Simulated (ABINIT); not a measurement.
**Excitons of CaF2 (Fluorite) on ever denser meshes**

Wanted: excitons and ε₂ of CaF2 (Fluorite), with cost.

Main program and level: ABINIT 10.8.3; PBE and many-body steps on it, plane waves.

### 1. The starting structure

The structure is cubic, space group Fm-3m (No. 225). The conventional cell has a = 5.462 Å, b = 5.462 Å, c = 5.462 Å, α = 90.00°, β = 90.00°, γ = 90.00°. Ca has 8 F at 2.37 Å nearest. Nearest to F lie 4 Ca at 2.37 Å. Farther neighbours and most contacts between anions are not listed.

The cell and positions come from the Crystallography Open Database and are kept as given unless a step says otherwise.

### 2. Empty states on the mesh, 4×4×4 mesh, 112 bands

This step: ABINIT 10.8.3; DFT, PBE, plane waves, norm-conserving pseudopotentials.

The sums over transitions need many empty states on a uniform mesh; this step solves for them.

Contents of run.abi:

```
acell 3*1.0 Angstrom
rprim 
  0.000000000000 2.731000000000 2.731000000000
  2.731000000000 0.000000000000 2.731000000000
  2.731000000000 2.731000000000 -0.000000000000
ntypat 2
znucl 20 9
natom 3
typat 1 2 2
xred 
  0.000000000000 0.000000000000 0.000000000000
  0.250000000000 0.250000000000 0.250000000000
  0.750000000000 0.750000000000 0.750000000000
pp_dirpath "pseudos"
pseudos "Ca.upf, F.upf"
ecut 36
ngkpt 4 4 4
nshiftk 1
shiftk 0 0 0
kptopt 1
chksymbreak 0
irdden 1
istwfk *1
nband 112
prtvol 0
optdriver 6
gwr_task "HDIAGO"
paral_kgb 0
occopt 1
indata_prefix "in"
outdata_prefix "out"
tmpdata_prefix "tmp"
```

Launch:

```console
> OMP_NUM_THREADS=1 mpirun -n 4 abinit run.abi > log
```

Numbers of over 12 decimals in the logs are rounded to 6 here.

The program printed:

```text
.Version 10.8.3 of ABINIT. v10.8.2 released Aug 2026.

 Symmetries : space group Fm -3 m (#225); Bravais cF (face-center cubic)
[... echo of the input left out ...]
== DATASET  1 ==================================================================
-   mpi_nproc: 4, omp_nthreads: 1 (-1 if OMP is not activated)

--- !DatasetInfo
iteration_state: {dtset: 1, }
dimensions: {natom: 3, nkpt: 8, mband: 112, nsppol: 1, nspinor: 1, nspden: 1, mpw: 2874, }
cutoff_energies: {ecut:  36.0, pawecutdg:  -1.0, }
[...]
Indirect band gap semiconductor
 Fundamental gap:     7.332 (eV)
   VBM:     1.210 (eV) at k: [ 5.0000E-01,  5.0000E-01,  0.0000E+00]
   CBM:     8.542 (eV) at k: [ 0.0000E+00,  0.0000E+00,  0.0000E+00]
 Direct gap:         7.585 (eV) at k: [ 0.0000E+00,  0.0000E+00,  0.0000E+00]

== END DATASET(S) ==============================================================
================================================================================

 -outvars: echo values of variables after computation  --------
           etotal      0.0000000000E+00
            nband         112
             nkpt           8
          spgroup         225
 [... the other variables as echoed above ...]

 Calculation completed.
```

It took 31 s on 4 MPI ranks of Arm Neoverse V2, shared host; peak memory 2 GiB.

This step gave:

```
gap                                                           : 7.332 eV
k of the valence top                                          : 0.5, 0.5, 0
k of the conduction bottom                                    : 0, 0, 0
least direct gap                                              : 7.585 eV
k points computed                                             : 8
lowest point of the top converged band, above the valence top : 93.0746 eV
```

On this mesh the gap is 7.332 eV.

The density comes from a self-consistent run that is not shown.

### 3. Screening, 4×4×4 mesh, 104 bands, screening to 163.3 eV

The RPA dielectric matrix is built and inverted for each q.

This step: RPA screening on PBE, plane waves, norm-conserving pseudopotentials.

run.abi, as its differences from that of step 2:

```diff
@@ -21,10 +21,11 @@
 chksymbreak 0
-irdden 1
 istwfk *1
-nband 112
-prtvol 0
-optdriver 6
-gwr_task "HDIAGO"
-paral_kgb 0
 occopt 1
+irdwfk 1
+optdriver 3
+nband 104
+ecuteps 6
+inclvkb 2
+awtr 1
+symchi 1
 indata_prefix "in"
```

The program printed:

```text
.Version 10.8.3 of ABINIT. v10.8.2 released Aug 2026.

 Symmetries : space group Fm -3 m (#225); Bravais cF (face-center cubic)
[... echo of the input left out ...]
== DATASET  1 ==================================================================
-   mpi_nproc: 4, omp_nthreads: 1 (-1 if OMP is not activated)

--- !DatasetInfo
iteration_state: {dtset: 1, }
dimensions: {natom: 3, nkpt: 8, mband: 104, nsppol: 1, nspinor: 1, nspden: 1, mpw: 2874, }
cutoff_energies: {ecut:  36.0, pawecutdg:  -1.0, }
[...]
--------------------------------------------------------------------------------
[... chi0 elements left out ...]
 For q-point:  0.000010 0.000020 0.000030
  dielectric constant =   2.1797
  dielectric constant without local fields =   2.3607

  Average fulfillment of the sum rule on Im[epsilon] for q-point    1 :     62.71  [%]
[... wings left out ...]
  q-point number  2        q = ( 0.250000, 0.000000, 0.000000) [r.l.u.]
--------------------------------------------------------------------------------
[... chi0 elements left out ...]
  Average fulfillment of the sum rule on Im[epsilon] for q-point    2 :     72.82  [%]

 [... 6 further q-points ...]
```

It took 18 s on 4 MPI ranks; peak memory 0.73 GiB.

Numbers from this step:

- ε∞ with local fields, on this mesh, along the program's q direction: 2.180
- the same without local fields: 2.361
- plasma frequency: 28.50 eV
- plane waves in the screening matrix: 181

Local fields lower ε∞ by 8 %. On a Γ-centred mesh this coarse the value itself is usually too large, while a short band sum pulls it down.

### 4. Self-energy, 4×4×4 mesh, 104 bands, screening to 163.3 eV

The self-energy is evaluated for the states that the input lists, and the levels follow from it, in one-shot runs by the linearised quasiparticle equation.

This step: G0W0 on PBE, plane waves, norm-conserving pseudopotentials.

run.abi, as its differences from that of step 3:

```diff
@@ -24,8 +24,17 @@
 irdwfk 1
-optdriver 3
+optdriver 4
 nband 104
+gwcalctyp 0
+ecutsigx 36
+symsigma 1
+nkptgw 2
+kptgw 
+  0.5000000000 0.5000000000 0.0000000000
+  0.0000000000 0.0000000000 0.0000000000
+bdgw 
+  10 14
+  10 15
 ecuteps 6
-inclvkb 2
-awtr 1
-symchi 1
+irdscr 1
+ppmodel 1
 indata_prefix "in"
```

The program printed:

```text
.Version 10.8.3 of ABINIT. v10.8.2 released Aug 2026.

 Symmetries : space group Fm -3 m (#225); Bravais cF (face-center cubic)
[... echo of the input left out ...]
== DATASET  1 ==================================================================
-   mpi_nproc: 4, omp_nthreads: 1 (-1 if OMP is not activated)

--- !DatasetInfo
iteration_state: {dtset: 1, }
dimensions: {natom: 3, nkpt: 8, mband: 104, nsppol: 1, nspinor: 1, nspden: 1, mpw: 2874, }
cutoff_energies: {ecut:  36.0, pawecutdg:  -1.0, }
[...]
Band     E0 <VxcDFT>   SigX SigC(E0)      Z dSigC/dE  Sig(E)    E-E0       E
[...]
14  10.399 -14.763  -7.258  -3.843   0.876  -0.142 -11.557   3.206  13.606
       15  10.399 -14.763  -7.258  -3.843   0.876  -0.142 -11.557   3.206  13.606

== END DATASET(S) ==============================================================
================================================================================

 -outvars: echo values of variables after computation  --------
           etotal      0.0000000000E+00
            nband         104
             nkpt           8
          spgroup         225
 [... the other variables as echoed above ...]

 Calculation completed.
```

Elapsed: 6.3 s, on 4 MPI ranks; peak memory 0.69 GiB; 25 s of CPU time.

Numbers from this step:

* G0W0 gap on the points computed: 10.25 eV
* starting gap on the mesh: 7.332 eV
* k of the valence top: 0.5, 0.5, 0
* k of the conduction bottom: 0, 0, 0
* least direct G0W0 gap on the computed points: 10.58 eV

The gap on the mesh goes from 7.33 eV to 10.25 eV, a correction of +2.92 eV.

The gap opens by 2.922 eV; the next steps shift the empty bands rigidly by 2.993 eV, the correction at the start's least direct gap.

### 5. Dielectric constant by perturbation theory

ε∞ sets how strongly the crystal screens. Perturbation theory gives it with local fields and without a sum over empty bands.

This step: DFT, PBE, linear response to an electric field, plane waves, norm-conserving pseudopotentials.

Contents of run.abi:

```
acell 3*1.0 Angstrom
rprim 
  0.000000000000 2.731000000000 2.731000000000
  2.731000000000 0.000000000000 2.731000000000
  2.731000000000 2.731000000000 -0.000000000000
ntypat 2
znucl 20 9
natom 3
typat 1 2 2
xred 
  0.000000000000 0.000000000000 0.000000000000
  0.250000000000 0.250000000000 0.250000000000
  0.750000000000 0.750000000000 0.750000000000
pp_dirpath "pseudos"
pseudos "Ca.upf, F.upf"
ecut 36
ngkpt 8 8 8
nshiftk 1
shiftk 0.5 0.5 0.5
chksymbreak 0
ndtset 3
nband 12
occopt 1
istwfk *1
nstep 60
tolwfr1 1e-18
iscf2 -3
rfelfd2 2
kptopt2 2
getwfk2 1
tolwfr2 1e-18
rfelfd3 3
kptopt3 2
getwfk3 1
getddk3 2
tolvrs3 1e-08
rfdir 1 1 1
nqpt2 1
nqpt3 1
qpt 0 0 0
prtwf3 0
prtden 0
optforces1 0
optstress1 0
kptopt1 1
indata_prefix "in"
outdata_prefix "out"
tmpdata_prefix "tmp"
```

The program printed:

```text
.Version 10.8.3 of ABINIT. v10.8.2 released Aug 2026.

 DATASET    1 : space group Fm -3 m (#225); Bravais cF (face-center cubic)
[... echo of the input left out ...]
== DATASET  1 ==================================================================
-   mpi_nproc: 4, omp_nthreads: 1 (-1 if OMP is not activated)

--- !DatasetInfo
iteration_state: {dtset: 1, }
dimensions: {natom: 3, nkpt: 60, mband: 12, nsppol: 1, nspinor: 1, nspden: 1, mpw: 2848, }
cutoff_energies: {ecut:  36.0, pawecutdg:  -1.0, }
[...]
(from electric field response)
   if specified in the inputs, charge neutrality has been imposed
     j1       j2             matrix element
  dir pert dir pert     real part    imaginary part

[...]
2    3   3    5        -0.0000000000         0.0000000000
   3    3   3    5        -1.1847091023         0.0000000000

== END DATASET(S) ==============================================================
================================================================================

 -outvars: echo values of variables after computation  --------
          spgroup         225
 [... the other variables as echoed above ...]

 Calculation completed.
```

It took 4.8 min on 4 MPI ranks; peak memory 0.74 GiB; 19 min of CPU time.

The field response gives a mean ε∞ of 2.27, which the model screening below takes as its input.

### 6. Excitons

Optical absorption needs the electron-hole interaction, solved here in a basis of vertical transitions on the mesh.

This step: Bethe-Salpeter equation on PBE with a scissors shift, plane waves, norm-conserving pseudopotentials.

Contents of run.abi:

```
acell 3*1.0 Angstrom
rprim 
  0.000000000000 2.731000000000 2.731000000000
  2.731000000000 0.000000000000 2.731000000000
  2.731000000000 2.731000000000 -0.000000000000
ntypat 2
znucl 20 9
natom 3
typat 1 2 2
xred 
  0.000000000000 0.000000000000 0.000000000000
  0.250000000000 0.250000000000 0.250000000000
  0.750000000000 0.750000000000 0.750000000000
pp_dirpath "pseudos"
pseudos "Ca.upf, F.upf"
ecut 36
ngkpt 4 4 4
nshiftk 1
shiftk 0 0 0
kptopt 1
chksymbreak 0
istwfk *1
occopt 1
irdwfk 1
optdriver 99
bs_calctype 1
mbpt_sciss 2.993 eV
bs_loband 7
nband 15
bs_exchange_term 1
bs_coulomb_term 11
bs_coupling 0
bs_algorithm 1
bs_freq_mesh 0 14 0.1 eV
zcut 0.1 eV
ecuteps 3
ecutwfn 18
inclvkb 2
irdscr 1
indata_prefix "in"
outdata_prefix "out"
tmpdata_prefix "tmp"
```

The program printed:

```text
.Version 10.8.3 of ABINIT. v10.8.2 released Aug 2026.

 Symmetries : space group Fm -3 m (#225); Bravais cF (face-center cubic)
[... echo of the input left out ...]
== DATASET  1 ==================================================================
-   mpi_nproc: 4, omp_nthreads: 1 (-1 if OMP is not activated)

--- !DatasetInfo
iteration_state: {dtset: 1, }
dimensions: {natom: 3, nkpt: 8, mband: 15, nsppol: 1, nspinor: 1, nspden: 1, mpw: 1008, }
cutoff_energies: {ecut:  18.0, pawecutdg:  -1.0, }
electrons: {nelect:   2.40000000E+01, charge:   0.00000000E+00, occopt:   1.00000000E+00, tsmear:   1.00000000E-02, }

 Exciton: Calculation of dielectric properties by solving the Bethe-Salpeter equation
 in frequency domain and reciprocal space on a transitions basis set.
 Based on a program developed by L. Reining, V. Olevano, F. Sottile,
 S. Albrecht, and G. Onida. Incorporated in ABINIT by M. Giantomassi.

.Using double precision arithmetic ; gwpc =  8

[... cell and pseudopotentials left out ...]
--------------------------------------------------------------------------------

 ==== K-mesh for the wavefunctions ====
 Number of points in the irreducible wedge :     8
[... list of points left out ...]
 Together with 48 symmetry operations and time-reversal symmetry
 yields    64 points in the full Brillouin Zone.

 ==== Q-mesh for the screening function ====
 Number of points in the irreducible wedge :     8
[... list of points left out ...]
 Together with 48 symmetry operations and time-reversal symmetry
 yields    64 points in the full Brillouin Zone.

 vcoul_init : cutoff-mode = AUXILIARY_FUNCTION
 q-points for optical limit:   1
     1)      0.000010    0.000020    0.000030
 setmesh: FFT mesh size selected  =    20x   20x   20
          total number of points  =         8000

 ==== Fundamental parameters for the solution of the Bethe-Salpeter equation: ====
 Algorithm: Direct diagonalization.
 Dimension of the v, W matrices,  npweps  = 65
 Cutoff for the wavefunctions,    npwwfn  = 965
 Number of k-points in the IBZ,   nkibz   = 8
 Highest empty band included,     nband   = 15
 === Spin UP ===
 Number of resonant transitions          1152
 Lowest occupied state                   7
 Highest occupied state                  12
 Lowest unoccupied state                 13
 Highest unoccupied state                15
 Minimum frequency [eV]           Emin    =   0.00
 Maximum frequency [eV]           Emax    =  14.00
 Frequency step [eV]              dE      =   0.10
 Lorentzian broadening [eV]       eta     =   0.10
 RPA L0 with KS energies and KS wavefunctions
 Scissors operator energy [eV] =          2.99
 Local fields effects (v term) included
 Excitonic effects (W term) included
 Full W_GG' included
 W is read from an external SCR file
 Resonant-only calculation (Hermitian case)

 Calculating epsilon_Macro(q-->0,w), along the following directions:
 q = (  0.948440  0.000000  0.000000) [r.l.u.]
 q = (  0.000000  0.948440  0.000000) [r.l.u.]
 q = (  0.000000  0.000000  0.948440) [r.l.u.]
 q = (  0.000000  0.821374  0.821374) [r.l.u.]
 q = (  0.821374  0.000000  0.821374) [r.l.u.]
 q = (  0.821374  0.821374  0.000000) [r.l.u.]
 Number of electrons calculated from density =   23.9631; Expected =   24.0000
 average of density, n =  0.087167
 r_s =    1.3991
 omega_plasma =   28.4794 [eV]

. Writing resonant excitonic Hamiltonian on file out_BSR; file size=   0.01 [Gb].
 Direct diagonalization of the resonant excitonic Hamiltonian, Matrix size= 1152
. Using LAPACK sequential version.
 Excitonic eigenvalues in eV up to n=   32
   9.07491   9.07607   9.07648   9.51020   9.62213   9.64269   9.69265   9.70231
   9.71996   9.80557   9.88250   9.92704  10.03997  10.06413  10.07808  10.09116
  10.10075  10.11108  10.12226  10.15458  10.16392  10.16496  10.18841  10.19165
  10.19684  10.21209  10.22935  10.23570  10.24116  10.25255  10.28251  10.32787

 First excitonic eigenvalue=    9.07 [eV]
 Last  excitonic eigenvalue=   14.51 [eV]

 GW  direct gap      10.58  0.00 [eV]
 EXC direct gap       9.07  0.00 [eV]
 EXC binding energy   1.50  0.00 [eV]

 Excitonic eigenvalues up to the GW energy gap [eV]
  1 (  9.07  0.00)
  2 (  9.08  0.00)
  3 (  9.08  0.00)
  4 (  9.51  0.00)
  5 (  9.62  0.00)
  6 (  9.64  0.00)
[...]
51 ( 10.55  0.00)
 52 ( 10.56  0.00)
 53 ( 10.57  0.00)

 Macroscopic dielectric function:
 omega [eV] <KS_RPA_nlf>  <GW_RPA_nlf>  <BSE>
   0.0000   1.4620   0.0000   1.3560   0.0000   1.4332   0.0000
   0.1000   1.4620   0.0001   1.3560   0.0000   1.4332   0.0001
   0.2000   1.4622   0.0002   1.3561   0.0001   1.4333   0.0002
   0.3000   1.4624   0.0003   1.3562   0.0001   1.4335   0.0002
   0.4000   1.4627   0.0004   1.3563   0.0002   1.4338   0.0003
   0.5000   1.4632   0.0005   1.3565   0.0002   1.4341   0.0004
   0.6000   1.4637   0.0006   1.3568   0.0003   1.4345   0.0005
   0.7000   1.4643   0.0007   1.3570   0.0003   1.4351   0.0005
   0.8000   1.4650   0.0008   1.3573   0.0003   1.4356   0.0006
   0.9000   1.4658   0.0008   1.3577   0.0004   1.4363   0.0007

 Writing KS-RPA macroscopic dielectric function without local fields to file: out_RPA_NLF_MDF
 Writing GW-RPA macroscopic dielectric function without local fields to file: out_GW_NLF_MDF
 Writing EXC Macroscopic dielectric function to file: out_EXC_MDF

== END DATASET(S) ==============================================================
================================================================================

 -outvars: echo values of variables after computation  --------
           etotal      0.0000000000E+00
            nband          15
             nkpt           8
          spgroup         225
 [... the other variables as echoed above ...]

 Calculation completed.
```

Elapsed: 15 s, on 4 MPI ranks; peak memory 0.32 GiB.

This step gave:

| Quantity | Value |
| --- | --- |
| direct gap of the transition levels | 10.58 eV |
| transitions in the window | 1152 |
| first strong exciton (over a fiftieth of the strongest listed) | 9.075 eV |
| lowest state | 9.075 eV |
| binding of the lowest state below the direct gap | 1.503 eV |
| Coulomb term of one mesh cell | 1.363 eV |

The binding is 1.1 times the screened Coulomb term of one mesh cell (1.36 eV), so it is not shown settled.

The lowest state lies at 9.075 eV, 1.503 eV under the direct gap.

Lines within 3 meV are set at the lowest of them, and the highest group, which the list may cut short, is left out. Lines of the exciton spectrum (strongest = 100):

```
position (eV)  lines merged  oscillator strength, relative
        9.075             3                            100
        9.510             1                            0.1
        9.622             1                            0.0
        9.643             1                            0.1
        9.693             1                            0.0
        9.702             1                            0.1
        9.720             1                            0.0
        9.806             1                            0.0
        9.883             1                            0.0
        9.927             1                            0.2
       10.040             1                            0.1
       10.064             1                            0.2
       10.078             1                            0.6
```

The ε₂ has structure finer than the step of the table below, so its rows give means over 0.5 eV, whole bins alone (the curve runs from 0 to 13.9 eV). Peaks (eV: height): BSE 9.10: 3.07, 10.20: 6.70, 11.70: 2.22; no electron-hole interaction 12.10: 2.55, 12.80: 4.16, 13.30: 5.52; Kohn-Sham, no shift 9.10: 2.47, 9.80: 4.16, 10.30: 5.61.

Mean over the three Cartesian directions of q; broadening 0.1 eV; transition window only. Limits: finite bands, cutoff and mesh; coarse k mesh; exciton not shown settled in the k mesh. Table of ε₂ by photon energy; means over each step:

```
photon energy (eV)      BSE  no electron-hole interaction  Kohn-Sham, no shift
               0.5   3.8e-4                        2.2e-4               5.0e-4
               1.0   7.9e-4                        4.2e-4               9.2e-4
               1.5  0.00120                        6.4e-4              0.00148
               2.0  0.00170                        8.7e-4              0.00202
               2.5  0.00220                       0.00113              0.00266
               3.0  0.00276                       0.00142              0.00339
               3.5  0.00345                       0.00171               0.0043
               4.0  0.00428                       0.00206              0.00538
               4.5  0.00531                       0.00245              0.00678
               5.0  0.00662                        0.0029              0.00865
               5.5  0.00838                       0.00346               0.0113
               6.0   0.0108                       0.00413               0.0154
               6.5   0.0144                       0.00494               0.0229
               7.0   0.0201                       0.00598               0.0468
               7.5   0.0303                       0.00733                0.318
               8.0   0.0538                       0.00918                0.120
               8.5    0.158                        0.0118                0.171
               9.0     1.50                        0.0159                 1.30
               9.5    0.469                        0.0234                 1.88
              10.0     2.41                        0.0480                 3.98
              10.5     2.48                         0.320                 3.21
              11.0     1.69                         0.118                 1.79
              11.5     1.95                         0.175                0.992
              12.0     1.74                          1.32                0.417
              12.5    0.856                          1.91               0.0992
              13.0    0.545                          4.00               0.0410
              13.5    0.355                          3.17               0.0258
```

[end of part 1 of 4]

[Paths, hosts, dates, memory and timing lines, banners, echoed tables and standing remarks are left out of the program output.]

[Logs are printed without paths, hosts, clocks, repeated set-up lines and the standing remarks that a program may print on its own settings, such as how far it seeks lower states.]

[Runs of the session that timed out or met a known fault of the program may be left out.]

[Hosts, paths, dates, database ids (printed as entryN), source tags and the programs' standing remarks are cut or masked in the printed files.]

[G0W0 gaps are taken among the corrected bands and points alone; a level outside them can change the order at an edge.]

[Where the unnamed code stands beside ABINIT at settings called matched, ABINIT's density can come from a denser mesh and the files from another edition; pairs whose starting gaps differed by over 0.03 eV were left out, so agreement reads better than it is.]
